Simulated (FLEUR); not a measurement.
# Calculated records

```
! title: GdBi: which magnetic order is lowest
! method: PBE with U = 6 eV on Gd f; all-electron FLAPW, Dirac cores, scalar-relativistic bands (and 1 further level or step)
! program: FLEUR MaX-R8.1
! settings of one run: kmax 3.6 1/bohr, gmax 10.8 1/bohr, muffin tin radii Gd: 2.8, Bi: 2.8 bohr, lmax Gd: [10, 8], Bi: [10, 8], hist occupations, smearing width 0.03 eV, mixer Anderson, mixing 0.05, max iterations 130, stop 0.0001 me/bohr³, collinear spin, 6×6×3 k-mesh, double counting FLL, mesh matched on, seeded occupations whole cubic f orbitals, Hund's first rule, starting moments 7 -7 0 0 μB
! notes: This is the lowest of 3 finished starts, no proof of the ground state.
! lowest state found: antiferromagnetic (initial antiferro q=(0,0,1/2) +-)
! largest site spin moment: 7.14 μB
! next finished state: antiferromagnetic, 7.98 meV a seeded atom higher
! orbital moment on the atom of largest spin, along its spin (spin–orbit run): -0.0269 μB
! spin plus orbital moment: Gd 7.11 μB
CELL_PARAMETERS angstrom
0.00000 3.19415 3.19415
3.19415 0.00000 3.19415
6.38830 6.38830 0.00000
ATOMIC_POSITIONS crystal
Gd 0.00000 0.00000 0.00000
Gd 0.00000 0.00000 0.50000
Bi 0.50000 0.50000 0.25000
Bi 0.50000 0.50000 0.75000
```

Measured cost of this study's runs, whether or not they are used above (FLEUR, GdBi), on shared hosts:

| run | level | atoms | k-mesh | hardware | wall time |
| --- | --- | --- | --- | --- | --- |
| SCF | PBE+U, LAPW, spin-polarised | 2 | 6×6×6 | 4 MPI ranks of Intel Xeon Platinum 8375C at 2.90GHz (Ice Lake) | 17 s |
| SCF | PBE+U, LAPW, spin-polarised | 4 | 6×3×6 | 4 MPI ranks of Intel Xeon Platinum 8375C at 2.90GHz (Ice Lake) | 1.7 min |
| SCF | PBE+U, LAPW, spin-polarised | 4 | 6×6×3 | 4 MPI ranks of Intel Xeon Platinum 8375C at 2.90GHz (Ice Lake) | 89 s |
| SCF | PBE+U, LAPW, spin-orbit | 4 | 6×6×3 | 4 MPI ranks of Intel Xeon Platinum 8375C at 2.90GHz (Ice Lake) | 6.9 min |
| SCF (altered settings) | PBE+U, LAPW, spin-polarised | 2 | 1×1×1 | 4 threads of Intel Xeon Platinum 8375C at 2.90GHz (Ice Lake) | 18 s |

[Logs and program files are shortened in this print: banners, set-up blocks, solver, clock and traceback lines can be left out without a mark of their own.]

[Logs are printed without paths, hosts, clocks, repeated set-up lines and the standing remarks that a program may print on its own settings, such as how far it seeks lower states.]

[Hosts, paths, dates, database ids (printed as entryN), source tags and the programs' standing remarks are cut or masked in the printed files.]

[Where a cell is said to come from a database of computed structures, the database is the Materials Project.]
